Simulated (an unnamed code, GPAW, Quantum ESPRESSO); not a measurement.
# Bands by layer and vacuum level of monolayer H-WS2

Wanted: the bands by layer, the work function or ionisation potential, and valence spectra of monolayer H-WS2. Spin–orbit coupling is left out of the bands unless a step names it.

What experiments report for this system:
- Band energy, valence band top at K above that at Gamma, twist angle 43 deg: 0.34 eV (nano-ARPES; CVD monolayer flake 2 transferred onto epitaxial graphene; 70 K; Strained flake on graphene; this energy difference is strain sensitive and was used to determine the strain from DFT). “Strain and Spin-Orbit Coupling Engineering in Twisted WS2/Graphene Heterobilayer”, 2021, pmc:8625993.
- Band energy, lowest conduction band at K against Fermi level, parabolic extrapolation from 97% of Gamma-K: 0.69 eV (inverse photoemission; single-orientation single layer on Au(111), about 45% coverage; 300 K; Extrapolated to K assuming a parabolic band from 0.71 eV measured nearby; Fermi level reference set by Au(111) substrate). “Spin structure of K valleys in single-layer WS2 on Au(111)”, 2018, arxiv:1807.11235.
- Band energy, top valence band at Gamma, binding energy below Fermi level: 1.91 eV (nanoARPES, EDC fit; single-layer region of CVD island on bilayer graphene/SiC; 300 K; Additional peak between bilayer WS2 bands, attributed to a single-layer region; energy relative to Fermi level depends on substrate and doping). “Nanoscale patterning of quasiparticle band alignment”, 2019, arxiv:1903.05345.

Program: unnamed code, Quantum ESPRESSO 7.5 and GPAW 26.7.0. Level of theory: DFT, LDA, plane-wave PAW, default files, scalar-relativistic, in the first sound run; inputs show where later runs differ. Results are calculated unless marked as measured.

This is a report of a sequence of runs, with most program output left out.

## Step 1: The starting structure

The structure is trigonal, space group P-3m1 (No. 164). Conventional cell: a = 3.183 Å, b = 3.183 Å, c = 35.181 Å, α = 90.00°, β = 90.00°, γ = 120.00°. Nearest to W lie 6 S at 2.41 Å. Nearest to W lie 6 S at 2.41 to 2.42 Å. Nearest to S lie 3 W at 2.42 Å. Nearest to S lie 3 W at 2.41 Å. S has 3 W at 2.41 Å nearest. Farther neighbours and most contacts between anions are not listed.

As a file:

```cif
data_structure
_symmetry_space_group_name_H-M 'P 1'
_symmetry_Int_Tables_number 1
_cell_length_a 3.1831
_cell_length_b 3.1831
_cell_length_c 35.1806
_cell_angle_alpha 90.000
_cell_angle_beta 90.000
_cell_angle_gamma 120.000
_cell_volume 308.70
loop_
_atom_site_label
_atom_site_type_symbol
_atom_site_fract_x
_atom_site_fract_y
_atom_site_fract_z
_atom_site_occupancy
W1 W 0.33333 0.66667 0.59232 1
W2 W 0.33333 0.66667 0.22340 1
W3 W 0.66667 0.33333 0.77660 1
W4 W 0.66667 0.33333 0.40768 1
S5 S 0.33333 0.66667 0.82115 1
S6 S 0.33333 0.66667 0.45202 1
S7 S 0.66667 0.33333 0.63662 1
S8 S 0.66667 0.33333 0.26774 1
S9 S 0.33333 0.66667 0.73226 1
S10 S 0.33333 0.66667 0.36338 1
S11 S 0.66667 0.33333 0.54798 1
S12 S 0.66667 0.33333 0.17885 1
```

## Step 2: The crystal that the slab is cut from

The crystal itself, as given and without relaxation, is the reference for what the surface changes.

input.yaml reads:

```yaml
crystal:
  lattice:
    - [3.1831225544, 0.0, 0.0]
    - [-1.5915612772, 2.7566649955, 0.0]
    - [0.0, 0.0, 35.1805582101]
  atoms:
    - { symbol: W, position: [0.3333333333, 0.6666666667, 0.59231661] }
    - { symbol: W, position: [0.3333333333, 0.6666666667, 0.2234] }
    - { symbol: W, position: [0.6666666667, 0.3333333333, 0.7766] }
    - { symbol: W, position: [0.6666666667, 0.3333333333, 0.40768339] }
    - { symbol: S, position: [0.3333333333, 0.6666666667, 0.82114964] }
    - { symbol: S, position: [0.3333333333, 0.6666666667, 0.45202369] }
    - { symbol: S, position: [0.6666666667, 0.3333333333, 0.63662107] }
    - { symbol: S, position: [0.6666666667, 0.3333333333, 0.26774184] }
    - { symbol: S, position: [0.3333333333, 0.6666666667, 0.73225816] }
    - { symbol: S, position: [0.3333333333, 0.6666666667, 0.36337893] }
    - { symbol: S, position: [0.6666666667, 0.3333333333, 0.54797631] }
    - { symbol: S, position: [0.6666666667, 0.3333333333, 0.17885036] }
kpoints:
  mp_grid: { grid: [12, 12, 1] }
scf:
  occupations: { method: fermi_dirac, width: 0.02 }
  n_extra_bands: 16
hamiltonian:
  xc: lda
  pseudopotentials: { kind: paw }
output:
  forces: true
  stress: true
  efg: { contact_densities: true }
  dos:
    projected: true
    de: 0.05
    e_range: [-30, 12]
    nscf_kmesh: { grid: [18, 18, 2] }
```

Started as:

```
$ dft run input.yaml --threads 4 --pin off --max-ram 12288MiB --backend cpu --events-out ev --progress --plain --runs-dir out
```

Wall time 19 s (4 threads of Intel Xeon Platinum 8488C (Sapphire Rapids), shared host); peak memory 1.2 GiB; 72 s of CPU time.

This step gave:

- free energy: -47486.4186 eV
- Fermi energy: 6.688 eV
- symmetry operations: 12
- pressure: -4.224 GPa
- gap on the k-mesh: 1.271 eV
- zero of energy: valence-band maximum
- share of occupied states in no projected shell: 0.0126 of the occupied states in the window

Recipe: projected DOS times atomic cross section and asymmetry factor (linear light, 30° from the polarisation), occupied states only, Fermi edge at 300 K, a Lorentzian width of 0.05 eV growing by 0 eV per eV of binding energy, and a resolution of 0.6 eV. Curves are cut 10 eV under the photon energy, above any shell that the free atom's threshold puts out of reach, or at the lower edge of the window: 11.2 eV at 21.2 eV, 16.7 eV at 40.8 eV, 16.7 eV at 60 eV, 16.7 eV at 1486.7 eV and 16.7 eV at 5414.7 eV. Matrix elements of the solid and inelastic losses aren't modelled, nor non-dipole terms, which matter above 3 keV.

Share of each shell in the spectrum's area (%), by photon energy:

| shell | 21.2 eV | 40.8 eV | 60 eV | 1486.7 eV | 5414.7 eV |
| --- | --- | --- | --- | --- | --- |
| W 6s | 0.0 | 0.1 | 0.2 | 1.3 | 3.6 |
| W 5d | 60.3 | 81.8 | 54.0 | 52.7 | 57.1 |
| S 3s | 0.0 | 10.4 | 17.3 | 31.1 | 34.7 |
| S 3p | 39.4 | 7.6 | 28.4 | 14.7 | 4.0 |

Cross sections used, in Mb an electron:

| shell | 21.2 eV | 40.8 eV | 60 eV | 1486.7 eV | 5414.7 eV |
| --- | --- | --- | --- | --- | --- |
| W 6s | 0.033 | 0.013 | 0.014 | 2.4e-4 | 2.6e-5 |
| W 5d | 5.5 | 1.7 | 0.55 | 0.0015 | 6.4e-5 |
| S 3s | - | 0.21 | 0.19 | 9.8e-4 | 4.3e-5 |
| S 3p | 1.1 | 0.14 | 0.18 | 2.5e-4 | 3.5e-6 |

## Step 3: Relaxing the atoms

System of this step: WS2. The cell holds 3 atoms: 2 S and 1 W. Its edges and angles: a = 3.183 Å, b = 3.183 Å, c = 18.127 Å, α = 90.0°, β = 90.0°, γ = 120.0°. It derives from WS2. How the cell was made: sheets cut from a layered crystal; 1 sheet. Regions: L1, 1 atom (1 S); L2, 1 atom (1 W); L3, 1 atom (1 S). Vacuum lies along c.

Levels and vacuum steps follow bond lengths, so the atoms are relaxed first. A dispersion term is on. Its parameters are those fitted for PBE, a rough choice beside LDA, which binds strongly by itself.

input.yaml reads:

```yaml
crystal:
  lattice:
    - [3.183122554, 0.0, 0.0]
    - [-1.591561277, 2.756664995, 0.0]
    - [0.0, 0.0, 18.1272518865]
  atoms:
    - { symbol: S, position: [0.666666667, 0.333333333, 0.586258301] }
    - { symbol: W, position: [0.333333333, 0.666666667, 0.500201644] }
    - { symbol: S, position: [0.666666667, 0.333333333, 0.413741699] }
kpoints:
  mp_grid: { grid: [12, 12, 1] }
scf:
  occupations: { method: fermi_dirac, width: 0.02 }
  n_extra_bands: 8
hamiltonian:
  xc: lda
  pseudopotentials: { kind: paw }
  dispersion: d3bj
output:
  forces: true
  write_potential: true
  volumetric_format: []
relax:
  f_tol: 0.03
  max_steps: 45
  cell: { fix: [c, alpha, beta] }
```

Wall time 6.1 s (4 threads); peak memory 0.49 GiB.

The steps of the relaxation:

| step | energy less that of the first step (eV) | largest force component (eV/Å) | pressure (GPa) | volume (Å³) |
| --- | --- | --- | --- | --- |
| 1 | 0.0000 | 0.6360 | -2.84 | 159.06 |
| 2 | -0.0558 | 0.1263 | 1.21 | 145.29 |
| 3 | -0.0905 | 0.0161 | -0.15 | 151.18 |
| 4 | -0.0908 | 0.0027 | -0.02 | 150.71 |
| 5* | -0.0904 | 0.0025 | -0.02 | 150.71 |

Relaxation steps marked * repeat the geometry before them on a plane-wave basis chosen anew for their cell, so energy and pressure can jump there.

The run keeps the 6 symmetry operations that it works with, so distortions that break them were not tested.

| cell as run | before | after | change |
| --- | --- | --- | --- |
| a (Å) | 3.183 | 3.098 | -2.7 % |
| b (Å) | 3.183 | 3.098 | -2.7 % |

Final coordinates:

```cif
data_structure
_symmetry_space_group_name_H-M 'P 1'
_symmetry_Int_Tables_number 1
_cell_length_a 3.0984
_cell_length_b 3.0984
_cell_length_c 18.1273
_cell_angle_alpha 90.000
_cell_angle_beta 90.000
_cell_angle_gamma 120.000
_cell_volume 150.71
loop_
_atom_site_label
_atom_site_type_symbol
_atom_site_fract_x
_atom_site_fract_y
_atom_site_fract_z
_atom_site_occupancy
S1 S 0.66667 0.33333 0.58645 1
W2 W 0.33333 0.66667 0.50007 1
S3 S 0.66667 0.33333 0.41368 1
```

Numbers from this step:

- free energy: -11872.5483 eV
- Fermi energy: 0.9643 eV
- symmetry operations: 6
- pressure: -0.01704 GPa
- gap on the k-mesh: 1.988 eV
- ionisation potential, upper face: 5.916 eV
- upper vacuum level less the lowest empty level (Kohn–Sham affinity): 3.928 eV
- ionisation potential, lower face: 5.916 eV

The relaxation ends with a largest force component of 0.0025 eV/Å.

## Step 4: Layer-resolved bands, DOS and potential

The main run: bands along the zone's path, the projected DOS and the planar potential.

input.yaml reads:

```yaml
crystal:
  lattice:
    - [3.0983934144, 0.0, 0.0]
    - [-1.5491967072, 2.6832874078, 0.0]
    - [0.0, 0.0, 18.1272518865]
  atoms:
    - { symbol: S, position: [0.6666666667, 0.3333333333, 0.5864492756] }
    - { symbol: W, position: [0.3333333333, 0.6666666667, 0.5000678963] }
    - { symbol: S, position: [0.6666666667, 0.3333333333, 0.4136844721] }
kpoints:
  mp_grid: { grid: [12, 12, 1] }
scf:
  occupations: { method: fermi_dirac, width: 0.02 }
  n_extra_bands: 8
hamiltonian:
  xc: lda
  pseudopotentials: { kind: paw }
output:
  forces: true
  write_potential: true
  volumetric_format: []
  efg: { contact_densities: true }
  dos:
    projected: true
    de: 0.05
    e_range: [-30, 12]
    method: { smearing: { sigma: 0.12, scheme: gaussian } }
  eigenstates:
    kpoints:
      - [0.33333333, 0.33333333, 0.0]
      - [0.31666667, 0.31666667, 0.0]
      - [0.3, 0.3, 0.0]
      - [0.28333333, 0.28333333, 0.0]
      - [0.26666667, 0.26666667, 0.0]
      - [0.25, 0.25, 0.0]
      # [... 40 more points ...]
      - [0.36666667, 0.26666667, 0.0]
      - [0.35, 0.3, 0.0]
    e_range: [-8.0, 6.0]
    unfold:
      supercell_matrix: [[1, 0, 0], [0, 1, 0], [0, 0, 1]]
      layers:
        axis: 3
        edges: [0.193022, 0.435281, 0.466968, 0.533166, 0.564752, 0.807112]
```

It took 4.4 s on 4 threads; peak memory 0.5 GiB; 15 s of CPU time.

Numbers from this step:

```
free energy                                                         : -11871.5753 eV
Fermi energy                                                        : 0.9642 eV
symmetry operations                                                 : 12
share of occupied states in no projected shell                      : 0.0131 of the occupied states in the window
upper vacuum level less the lowest empty level (Kohn–Sham affinity) : 3.929 eV
```

A(k,E), total over k along the path and E. Zero: valence-band maximum.

Ten even steps from '0' (0.08 eV⁻¹) to '9' (4.29 eV⁻¹), each cell a mean:
```
000001210000100000122222332000
221000012100000012111223343222
113431001222322321222223334311
222234433479998543213443332122
112211234532123443443100001211
210022222100000012210000000012
000000000000000000000000000000
000000000000000000000000000000
000000000000000000000000000000
221000000112222100000000001122
001221123211111222000012222100
000013433322222222334554200000
000222111134444324553211220000
222101223423332353222222243222
110022013356565312221000012111
322321233332123321012222222433
345433332200000233100111112233
232234321000000013432222222222
210122210000000000133222111012
221322220000000001111122221112
344321012100000122121000012443
100000000122222100001221222101
```
Columns: k along the path (Å⁻¹) from 0 to 3.20; rows upwards: E (eV) from -6.72 to 4.96.

A(k,E), top over k along the path and E. Zero: valence-band maximum.

Values in eV⁻¹, 12 rows by 16 columns, each cell a mean:
```
0.11 0.05 0.07 0.18 0.17 0.09 0.13 0.10 0.10 0.21 0.23 0.26 0.30 0.37 0.13 0.12
0.22 0.25 0.22 0.17 0.20 0.48 0.72 0.61 0.36 0.23 0.21 0.22 0.22 0.17 0.26 0.22
0.09 0.14 0.17 0.25 0.48 0.48 0.30 0.39 0.50 0.39 0.28 0.12 0.04 0.05 0.07 0.08
0.03 0.03 0.07 0.15 0.09 0.05 0.04 0.05 0.06 0.07 0.04 0.02 0.02 0.02 0.02 0.03
0.04 0.02 0.02 0.03 0.04 0.04 0.05 0.05 0.04 0.03 0.02 0.02 0.02 0.02 0.02 0.04
0.09 0.11 0.11 0.12 0.20 0.21 0.20 0.21 0.20 0.11 0.05 0.08 0.14 0.16 0.12 0.09
0.04 0.11 0.32 0.38 0.32 0.34 0.36 0.36 0.34 0.41 0.43 0.40 0.37 0.20 0.06 0.04
0.28 0.26 0.20 0.24 0.30 0.34 0.39 0.35 0.32 0.32 0.29 0.29 0.29 0.41 0.36 0.28
0.45 0.47 0.32 0.27 0.31 0.25 0.14 0.19 0.28 0.16 0.19 0.21 0.20 0.24 0.47 0.47
0.38 0.36 0.41 0.39 0.16 0.04 0.02 0.03 0.09 0.32 0.38 0.25 0.22 0.23 0.27 0.36
0.30 0.24 0.28 0.21 0.09 0.03 0.02 0.02 0.04 0.15 0.20 0.30 0.32 0.28 0.18 0.29
0.28 0.27 0.13 0.06 0.14 0.17 0.15 0.16 0.17 0.10 0.15 0.21 0.18 0.24 0.36 0.29
```
Columns: k along the path (Å⁻¹) from 0 to 3.20; rows upwards: E (eV) from -6.72 to 4.96.

A(k,E), middle over k along the path and E. Zero: valence-band maximum.

Ten even steps from '_' (0.03 eV⁻¹) to '@' (1.29 eV⁻¹), each cell a mean:
```
....______..::..____________________..::::::::------::......
==++--..______..::______________..::......::::----++====++==
..::**%%**::..__..::::::::::::::::..::--::::==****####++::..
::::----++%%##++==++##@@%%@@%%**++==----++@@@@%%%%**==::::::
..--==--::::--++++++--......--==++++**##**--......::--++--..
++--....::------::..__________..::::::..______________..==++
____________..______________________________________________
____________________________________________________________
..________________________________________________________..
++++::____________..............____________________..--++++
__..--==--::::----::..........::::::..______....::----::..__
______..::----::......::::::......::======++==--..__________
____________........::--==----::..::====::..____..__________
......____..::::====::::::::::==**==........................
________....__..::==**%%@@@@##==....::..____________..______
__....::..__..::::--++--::--++==::____....::..........::..__
------::::::::::----..________::--::__________..........::--
..::::::::------::______________..----::::::::::::::--::::..
..______..::::..____________________..::::..........______..
______....::--::__________________..::..__________..________
..::::::::......--::__________..--::::::..__________..::::..
__________________..----------::________......__......______
```
Columns: k along the path (Å⁻¹) from 0 to 3.20; rows upwards: E (eV) from -6.72 to 4.96.

Peaks of A(k,E) at the labelled points: for each region the eleven nearest the zero at most, each over 6 % of that point's highest, and the highest may be left out; weight and spread sum the levels within three half widths or 0.3 eV, so near peaks share levels. Peaks of the spectral function, the first 40 of 68 rows:

| point | weight on | E (eV) | A (1/eV) | weight near the peak | rms spread of levels (eV) |
| --- | --- | --- | --- | --- | --- |
| K | total | -6.1 | 1.863 | 2 | 0.259 |
| K | total | -5.6 | 1.92 | 2 | 0.259 |
| K | total | -4.68 | 1.842 | 1 | 0 |
| K | total | -3.88 | 1.968 | 2 | 0.256 |
| K | total | -3.38 | 1.944 | 2 | 0.256 |
| K | total | -2.44 | 1.733 | 1 | 0 |
| K | total | 0 | 1.645 | 1 | 0 |
| K | total | 2.1 | 1.683 | 1 | 0 |
| K | total | 3.24 | 1.722 | 1 | 0 |
| K | total | 4.28 | 1.699 | 1 | 0 |
| K | top | -6.1 | 0.469 | 0.556 | 0.257 |
| K | top | -5.6 | 0.584 | 0.556 | 0.257 |
| K | top | -4.68 | 0.515 | 0.277 | 0 |
| K | top | -3.86 | 0.549 | 0.659 | 0.251 |
| K | top | -3.38 | 0.724 | 0.659 | 0.251 |
| K | top | -2.44 | 0.525 | 0.302 | 0 |
| K | top | 0 | 0.193 | 0.114 | 0 |
| K | top | 2.12 | 0.086 | 0.041 | 0 |
| K | top | 3.24 | 0.445 | 0.27 | 0 |
| K | top | 4.28 | 0.253 | 0.145 | 0 |
| K | middle | -6.1 | 0.312 | 0.248 | 0.233 |
| K | middle | -5.6 | 0.176 | 0.248 | 0.233 |
| K | middle | -4.68 | 0.37 | 0.201 | 0 |
| K | middle | -3.88 | 0.581 | 0.379 | 0.156 |
| K | middle | -2.44 | 0.305 | 0.174 | 0 |
| K | middle | 0 | 1.061 | 0.656 | 0 |
| K | middle | 2.1 | 1.04 | 0.632 | 0 |
| K | middle | 3.24 | 0.56 | 0.307 | 0 |
| K | middle | 4.28 | 0.947 | 0.571 | 0 |
| Γ | total | -6.66 | 1.613 | 1 | 0 |
| Γ | total | -2.84 | 3.469 | 3 | 0.255 |
| Γ | total | -2.32 | 2.194 | 3 | 0.255 |
| Γ | total | -1.5 | 3.404 | 2 | 0 |
| Γ | total | -0.26 | 1.735 | 1 | 0 |
| Γ | total | 3.22 | 5.39 | 4 | 0.088 |
| Γ | top | -6.66 | 0.363 | 0.226 | 0 |
| Γ | top | -2.84 | 0.442 | 0.544 | 0.267 |
| Γ | top | -2.3 | 0.591 | 0.544 | 0.267 |
| Γ | top | -1.5 | 0.671 | 0.389 | 0 |
| Γ | top | -0.26 | 0.376 | 0.217 | 0 |

The DOS has structure finer than the step of the table below, so its rows give means over 1 eV, whole bins alone (the curve runs from -16.8 to 6.21 eV). Peaks (eV: height): total -12.6: 4.42, -4.4: 4.96, -3.6: 4.34, 3.0: 4.94; S 3p -4.4: 2.80, -3.6: 2.87, -2.0: 2.96, -1.3: 1.98; W 5d -4.4: 1.43, -0.9: 1.53, 3.0: 2.94, 3.4: 2.40; S 3s -12.6: 3.44, -4.5: 0.436; W 6s -14.6: 0.217, -14.2: 0.233, -13.6: 0.202, 5.6: 0.368.

* holds the states left over by the projection beside any projected weight of its own. The DOS by E, zero at the valence-band maximum; means over each step; values in states/eV/cell:

| E (eV) | total | S 3p | W 5d | S 3s | W 6s | W 6p* |
| --- | --- | --- | --- | --- | --- | --- |
| -16 | 0 | 0 | 0 | 0 | 0 | 0 |
| -15 | 0.231 | 0.00857 | 0.00130 | 0.131 | 0.0898 | 8.1e-4 |
| -14 | 0.515 | 0.0315 | 0.0144 | 0.327 | 0.136 | 0.00512 |
| -13 | 2.22 | 0.0838 | 0.258 | 1.75 | 0.0907 | 0.0251 |
| -12 | 1.04 | 0.0193 | 0.199 | 0.806 | 0.00665 | 0.00650 |
| -11 | 0 | 0 | 0 | 0 | 0 | 0 |
| -10 | 0 | 0 | 0 | 0 | 0 | 0 |
| -9 | 0 | 0 | 0 | 0 | 0 | 0 |
| -8 | 0 | 0 | 0 | 0 | 0 | 0 |
| -7 | 0.304 | 0.186 | 0.0654 | 0.0185 | 0.0289 | 0.00563 |
| -6 | 2.14 | 1.24 | 0.683 | 0.0725 | 0.107 | 0.0390 |
| -5 | 1.50 | 0.931 | 0.392 | 0.101 | 0.0418 | 0.0315 |
| -4 | 2.68 | 1.63 | 0.777 | 0.155 | 0.0594 | 0.0550 |
| -3 | 1.93 | 1.15 | 0.702 | 0.0240 | 0.00855 | 0.0423 |
| -2 | 2.72 | 1.93 | 0.633 | 0.0869 | 0.00960 | 0.0590 |
| -1 | 2.23 | 1.14 | 0.970 | 0.0319 | 0.0228 | 0.0625 |
| 0 | 0.507 | 0.151 | 0.331 | 0.00580 | 0.00481 | 0.0139 |
| 1 | 0 | 0 | 0 | 0 | 0 | 0 |
| 2 | 0.994 | 0.376 | 0.528 | 0.0127 | 0.0182 | 0.0592 |
| 3 | 3.49 | 1.11 | 2.07 | 0.0748 | 0.0407 | 0.194 |
| 4 | 2.01 | 0.631 | 1.10 | 0.0740 | 0.0270 | 0.184 |
| 5 | 1.40 | 0.558 | 0.588 | 0.0631 | 0.0371 | 0.159 |

(Continued in part 2 of 3.)

[Logs are printed without paths, hosts, clocks, repeated set-up lines and the standing remarks that a program may print on its own settings, such as how far it seeks lower states.]

[Hosts, paths, dates, database ids (printed as entryN), source tags and the programs' standing remarks are cut or masked in the printed files.]

[Maps of the electrostatic potential energy from the unnamed code leave out the sawtooth potential of an applied field or a dipole correction, so their vacuum need not be flat; work functions include it.]
